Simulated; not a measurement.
**Cost against accuracy in the optics of YLuI2 (model structure)**

Settings are changed, step by step, from a base run on YLuI2 (model structure). The cell was made here by substitution or stacking, whether or not such a phase is known.

Program: an electronic-structure code. Level of theory: DFT, PBE, plane-wave PAW, default files, scalar-relativistic, independent-particle optical response without local fields. Results are calculated unless marked as measured.

This is a report of a sequence of runs, with most program output left out.

**1. The starting structure**

The cell holds 4 atoms: 1 Lu, 2 I and 1 Y. Cell: a = 3.940 Å, b = 3.940 Å, c = 37.922 Å, α = 90.0°, β = 90.0°, γ = 120.0°. The Y of the upper face replaced by Lu in a single layer of YI. Vacuum lies along c. The height across the vacuum is the one that the program set for its solve, not the one typed.

**2. Relaxation**

The structure was built or cut out here, so it is relaxed before any spectrum is computed.

This step: DFT, PBE, plane-wave PAW, default files, scalar-relativistic, relaxation.

File input.yaml:

```yaml
crystal:
  lattice:
    - [3.93974086, 0.0, 0.0]
    - [-1.96987043, 3.41191566, 0.0]
    - [0.0, 0.0, 23.09031067]
  atoms:
    - { symbol: Lu, position: [0.66666667, 0.33333333, 0.56055819] }
    - { symbol: I, position: [0.0, 0.0, 0.65290433] }
    - { symbol: I, position: [0.66666667, 0.33333333, 0.34709567] }
    - { symbol: "Y", position: [0.0, 0.0, 0.43944181] }
  periodic: [true, true, false]
kpoints:
  mp_grid: { grid: [8, 8, 1] }
scf:
  occupations: { method: fermi_dirac, width: 0.05 }
hamiltonian:
  xc: pbe
  pseudopotentials: { kind: paw }
output:
  forces: true
  stress: true
relax:
  f_tol: 0.02
  max_steps: 50
  cell: {}
```

Run with:

```sh
$ dft run input.yaml --threads 4 --pin off --max-ram 8192MiB --backend cpu --events-out ev --progress --plain --runs-dir out
```

Elapsed: 20 s, on 4 threads of Intel Xeon Platinum 8488C (Sapphire Rapids), shared host; peak memory 1 GiB.

With the open boundary the program solves in a cell lengthened to 37.9 Å along the normal; volumes below are of that cell.

The steps of the relaxation:

```
step  energy less that of the first step (eV)  largest force component (eV/Å)  volume (Å³)
   1                                   0.0000                          0.1584       509.76
   2                                  -0.0047                          0.2117       503.25
   3                                  -0.0103                          0.0147       501.18
   4                                  -0.0106                          0.0041       499.53
  5*                                  -0.0102                          0.0041       499.53
```

Relaxation steps marked * repeat the geometry before them on a plane-wave basis chosen anew for their cell, so energy and pressure can jump there.

The run keeps the 6 symmetry operations that it works with, so distortions that break them were not tested.

| cell as run | before | after | change |
| --- | --- | --- | --- |
| a (Å) | 3.940 | 3.900 | -1.0 % |
| b (Å) | 3.940 | 3.900 | -1.0 % |

The atoms that moved most (Å, along periodic axes as changes of fractional coordinates times the final cell, across vacuum about the mean position):

```
atom     dx     dy      dz  length
  Y4  0.000  0.000   0.022   0.022
  I2  0.000  0.000  -0.015   0.015
 Lu1  0.000  0.000  -0.011   0.011
```

Final coordinates:

```cif
data_structure
_symmetry_space_group_name_H-M 'P 1'
_symmetry_Int_Tables_number 1
_cell_length_a 3.9000
_cell_length_b 3.9000
_cell_length_c 37.9224
_cell_angle_alpha 90.000
_cell_angle_beta 90.000
_cell_angle_gamma 120.000
_cell_volume 499.53
loop_
_atom_site_label
_atom_site_type_symbol
_atom_site_fract_x
_atom_site_fract_y
_atom_site_fract_z
_atom_site_occupancy
Lu1 Lu 0.66667 0.33333 0.34104 1
I2 I 0.00000 0.00000 0.39715 1
I3 I 0.66667 0.33333 0.21143 1
Y4 Y 0.00000 0.00000 0.26815 1
```

The relaxation ends with a largest force component of 0.0041 eV/Å.

**3. Spectrum**

The spectrum is a sum over vertical transitions between filled and empty bands at the fixed density, so many empty bands are needed.

This step: DFT, PBE, plane-wave PAW, default files, scalar-relativistic, independent-particle optical response without local fields.

File input.yaml:

```yaml
crystal:
  lattice:
    - [3.900043323, 0.0, 0.0]
    - [-1.9500216615, 3.3775365936, 0.0]
    - [0.0, 0.0, 37.92243393]
  atoms:
    - { symbol: Lu, position: [0.6666666667, 0.3333333333, 0.3410353115] }
    - { symbol: I, position: [0.0, 0.0, 0.39714751] }
    - { symbol: I, position: [0.6666666667, 0.3333333333, 0.2114290288] }
    - { symbol: "Y", position: [0.0, 0.0, 0.2681533761] }
  periodic: [true, true, false]
kpoints:
  mp_grid: { grid: [10, 10, 1] }
scf:
  occupations: { method: fermi_dirac, width: 0.05 }
hamiltonian:
  xc: pbe
  pseudopotentials: { kind: paw }
output:
  optics:
    e_range: [0, 20]
    de: 0.05
    sigma: 0.05
    drude_damping: 0.1
    nscf_kmesh: { grid: [18, 18, 1] }
    bands: { spectra_wanted_up_to: 20 }
```

The job ended after 5.3 min (4 threads; peak memory 3.5 GiB).

Read-outs, printed or worked out from the files:

* strongest absorbance peak: 5.593 eV
* peak absorbance: 20.20 %
* bands summed: 207
* spectra valid up to: 30.11 eV
* program's estimate of the k-sum error in Im epsilon: 0.56 %
* electrons in the f-sum: 50.57

The absorbance of the free sheet, E ∥ x or y has structure finer than the step of the table below, so its rows give means over 0.5 eV, whole bins alone (the curve runs from 0.3 to 20 eV). Peaks (eV: height): 4.05: 17.0, 5.60: 20.2, 6.45: 18.6, 6.95: 16.8, 7.75: 19.3, 8.50: 17.8, 9.70: 14.9.

Table of absorbance of the free sheet, E ∥ x or y by photon energy; means over each step:

| photon energy (eV) | absorbance of the free sheet, E ∥ x or y (%) |
| --- | --- |
| 1.0 | 3.72 |
| 1.5 | 4.47 |
| 2.0 | 4.99 |
| 2.5 | 3.24 |
| 3.0 | 4.60 |
| 3.5 | 8.48 |
| 4.0 | 12.5 |
| 4.5 | 7.81 |
| 5.0 | 12.6 |
| 5.5 | 17.5 |
| 6.0 | 15.6 |
| 6.5 | 16.5 |
| 7.0 | 15.3 |
| 7.5 | 16.4 |
| 8.0 | 16.5 |
| 8.5 | 15.5 |
| 9.0 | 12.4 |
| 9.5 | 13.5 |
| 10.0 | 13.0 |
| 10.5 | 10.1 |
| 11.0 | 9.09 |
| 11.5 | 8.61 |
| 12.0 | 7.45 |
| 12.5 | 6.09 |
| 13.0 | 5.38 |
| 13.5 | 4.50 |
| 14.0 | 4.12 |
| 14.5 | 3.69 |
| 15.0 | 3.48 |
| 15.5 | 3.42 |
| 16.0 | 2.95 |
| 16.5 | 2.64 |
| 17.0 | 2.36 |
| 17.5 | 2.46 |
| 18.0 | 2.36 |
| 18.5 | 2.05 |
| 19.0 | 1.74 |
| 19.5 | 1.73 |

**4. Spin-orbit coupling**

Spin-orbit coupling splits p, d and f bands, most on heavy atoms, and doubles the states to solve for.

This step: DFT, PBE, plane-wave PAW, default files, with spin-orbit coupling, independent-particle optical response without local fields.

Edit input.yaml of step 3 so:

```diff
@@ -17,3 +17,6 @@
   xc: pbe
-  pseudopotentials: { kind: paw }
+  pseudopotentials: { kind: paw_fr }
+magnetization:
+  noncollinear: true
+  spin_orbit: true
 output:
```

Wall time 25 min (4 threads); peak memory 7.2 GiB.

The run was cut off at the time limit after its SCF cycle had converged; no result of it is taken.

**5. Functional r2SCAN**

Against the failed run before it, this one has the functional, the potentials and spin-orbit coupling changed.

One rung up from the GGA: a meta-GGA.

This step: DFT, r2SCAN, plane-wave PAW, default files, scalar-relativistic, independent-particle optical response without local fields.

Edit input.yaml of step 4 so:

```diff
@@ -16,7 +16,4 @@
 hamiltonian:
-  xc: pbe
-  pseudopotentials: { kind: paw_fr }
-magnetization:
-  noncollinear: true
-  spin_orbit: true
+  xc: r2scan
+  pseudopotentials: { kind: paw }
 output:
```

Total energies of two functionals don't compare. The cutoff isn't typed and follows the default for these files.

It took 9.3 min on 4 threads; peak memory 4.9 GiB; 32 min of CPU time.

Numbers from this step:

* strongest absorbance peak: 8.614 eV
* peak absorbance: 20.27 %
* bands summed: 205
* spectra valid up to: 30.58 eV
* program's estimate of the k-sum error in Im epsilon: 0.58 %
* electrons in the f-sum: 52.26

The absorbance of the free sheet has structure finer than the step of the table below, so its rows give means over 0.5 eV, whole bins alone (the curve runs from 0.3 to 20 eV). Peaks (eV: height): base run 4.05: 17.0, 5.60: 20.2, 6.45: 18.6, 6.95: 16.8, 7.75: 19.3, 8.50: 17.8, 9.70: 14.9; functional r2SCAN 4.45: 16.8, 6.05: 19.5, 7.00: 19.2, 7.55: 18.0, 8.35: 18.9, 8.60: 20.2, 9.20: 17.2.

The runs together. The absorbance of the free sheet by photon energy; means over each step:

```csv
photon energy (eV),base run (%),functional r2SCAN (%)
1.0,3.72,3.14
1.5,4.47,2.90
2.0,4.99,5.92
2.5,3.24,3.91
3.0,4.60,2.32
3.5,8.48,5.61
4.0,12.5,8.80
4.5,7.81,11.9
5.0,12.6,7.68
5.5,17.5,10.8
6.0,15.6,17.1
6.5,16.5,14.3
7.0,15.3,16.7
7.5,16.4,15.9
8.0,16.5,15.9
8.5,15.5,18.2
9.0,12.4,15.4
9.5,13.5,14.6
10.0,13.0,13.2
10.5,10.1,14.4
11.0,9.09,11.6
11.5,8.61,10.1
12.0,7.45,9.13
12.5,6.09,8.61
13.0,5.38,7.38
13.5,4.50,5.91
14.0,4.12,5.35
14.5,3.69,4.52
15.0,3.48,4.30
15.5,3.42,3.69
16.0,2.95,3.81
16.5,2.64,3.40
17.0,2.36,2.97
17.5,2.46,2.58
18.0,2.36,2.54
18.5,2.05,2.54
19.0,1.74,2.26
19.5,1.73,2.16
```

The strongest peak, at 5.59 eV before, now lies at 8.61 eV, at 1.8 times the base run's time.

**6. Another setting tried**

In this try the input is made faulty on purpose, to show what that does.

This step: DFT, PBE, plane-wave PAW, default files, scalar-relativistic, independent-particle optical response without local fields.

input.yaml, the sections that differ from step 5:

```yaml
scf:
  occupations: { method: fermi_dirac, width: 0.05 }
  max_iter: 60
hamiltonian:
  xc: pbe
  pseudopotentials: { kind: paw }
output:
  optics:
    e_range: [0, 20]
    de: 0.05
    sigma: 0.02
    drude_damping: 0.1
    nscf_kmesh: { grid: [6, 6, 1] }
    bands: { spectra_wanted_up_to: 20 }
    kdotp_interpolation: "off"
# crystal, kpoints: as in step 5
```

The job ended after 35 s (4 threads; peak memory 2.6 GiB; 2.2 min of CPU time).

The run finished. A setting was moved off its sound value on purpose, so it serves as a test and not as the result.

The fault put into the input: a coarse mesh summed at its points with narrow lines (output.optics.kdotp_interpolation = "off", output.optics.nscf_kmesh.grid = [6, 6, 1] and output.optics.sigma = 0.02).

The base run's input doesn't have this fault.

The absorbance of the free sheet has structure finer than the step of the table below, so its rows give means over 1 eV, whole bins alone (the curve runs from 0.3 to 20 eV). Peaks (eV: height): sound run 4.0: 17.0, 5.6: 20.2, 6.5: 18.6, 7.0: 16.8, 7.8: 19.3, 8.5: 17.8, 9.7: 14.9; this run 4.0: 35.0, 5.5: 28.6, 5.8: 31.9, 6.0: 30.8, 7.8: 35.3, 7.9: 29.4, 8.9: 29.5.

The runs together. Table of absorbance of the free sheet by photon energy; means over each step:

| photon energy (eV) | sound run (%) | this run (%) |
| --- | --- | --- |
| 1 | 3.22 | 2.92 |
| 2 | 5.04 | 4.28 |
| 3 | 4.81 | 4.47 |
| 4 | 10.4 | 10.0 |
| 5 | 12.4 | 11.4 |
| 6 | 16.7 | 14.4 |
| 7 | 15.5 | 14.7 |
| 8 | 16.4 | 15.1 |
| 9 | 13.4 | 12.7 |
| 10 | 12.7 | 13.2 |
| 11 | 9.13 | 8.99 |
| 12 | 7.49 | 5.97 |
| 13 | 5.34 | 5.12 |
| 14 | 4.07 | 4.07 |
| 15 | 3.52 | 4.06 |
| 16 | 2.98 | 3.04 |
| 17 | 2.41 | 2.01 |
| 18 | 2.32 | 2.06 |
| 19 | 1.81 | 2.06 |

**7. Sum at the mesh points, 18×18×1**

Without k·p interpolation the sum runs over the mesh points alone, as most programs do it; it is cheaper and noisier.

Edit input.yaml of step 6 so:

```diff
@@ -15,3 +15,2 @@
   occupations: { method: fermi_dirac, width: 0.05 }
-  max_iter: 60
 hamiltonian:
@@ -23,6 +22,6 @@
     de: 0.05
-    sigma: 0.02
+    sigma: 0.05
     drude_damping: 0.1
-    nscf_kmesh: { grid: [6, 6, 1] }
+    nscf_kmesh: { grid: [18, 18, 1] }
+    kdotp_interpolation: "off"
     bands: { spectra_wanted_up_to: 20 }
-    kdotp_interpolation: "off"
```

The job ended after 2.5 min (4 threads; peak memory 3.5 GiB).

Read-outs, printed or worked out from the files:

| Item | Value |
| --- | --- |
| bands summed | 207 |
| spectra valid up to | 30.20 eV |
| electrons in the f-sum | 50.55 |

The sum runs over mesh points 0.10 Å⁻¹ apart with no interpolation, so peaks are partly noise of the mesh, and the Drude plasma energy, a sum over the Fermi surface, isn't converged.

The absorbance of the free sheet has structure finer than the step of the table below, so its rows give means over 1 eV, whole bins alone (the curve runs from 0.3 to 20 eV). Peaks (eV: height): base run 4.0: 17.0, 5.6: 20.2, 6.5: 18.6, 7.0: 16.8, 7.8: 19.3, 8.5: 17.8, 9.7: 14.9; sum at the mesh points, 18×18×1 5.6: 21.1, 5.8: 18.5, 6.2: 17.8, 6.5: 17.7, 7.7: 19.7, 8.0: 20.2, 8.7: 19.1.

The runs together. The absorbance of the free sheet by photon energy; means over each step:

```
photon energy (eV)  base run (%)  sum at the mesh points, 18×18×1 (%)
                 1          3.22                                 3.22
                 2          5.04                                 5.00
                 3          4.81                                 4.83
                 4          10.4                                 10.4
                 5          12.4                                 12.3
                 6          16.7                                 16.6
                 7          15.5                                 15.6
                 8          16.4                                 16.2
                 9          13.4                                 13.6
                10          12.7                                 12.5
                11          9.13                                 9.26
                12          7.49                                 7.39
                13          5.34                                 5.32
                14          4.07                                 4.10
                15          3.52                                 3.52
                16          2.98                                 2.95
                17          2.41                                 2.40
                18          2.32                                 2.33
                19          1.81                                 1.79
```

**8. Results**

```
strongest absorbance peak : 5.59 eV
peak absorbance           : 20.2 %
```

In the base run the highest peak of the absorbance, the carriers’ rise at the lowest energies apart, is 20.2 % of normally incident light, at 5.59 eV (E ∥ x, up to 20 eV). The carriers' damping of 0.1 eV is typed, not computed; it shapes the response at the lowest energies. Spin-orbit coupling is left out of the base run although heavy atoms are present. In the base run the cell is 37.9 Å high, and the in-plane polarisability is (ε − 1) times that height over 4π; a run in another cell uses its own height. The Fermi-Dirac width of 0.05 eV acts as an electron temperature of 580 K in the carriers' term. Besides steps told in other documents, this task had 1 step that ran out of time; those not told in a step above aren't shown.

[Logs are printed without paths, hosts, clocks, repeated set-up lines and the standing remarks that a program may print on its own settings, such as how far it seeks lower states.]

[Hosts, paths, dates, database ids (printed as entryN), source tags and the programs' standing remarks are cut or masked in the printed files.]
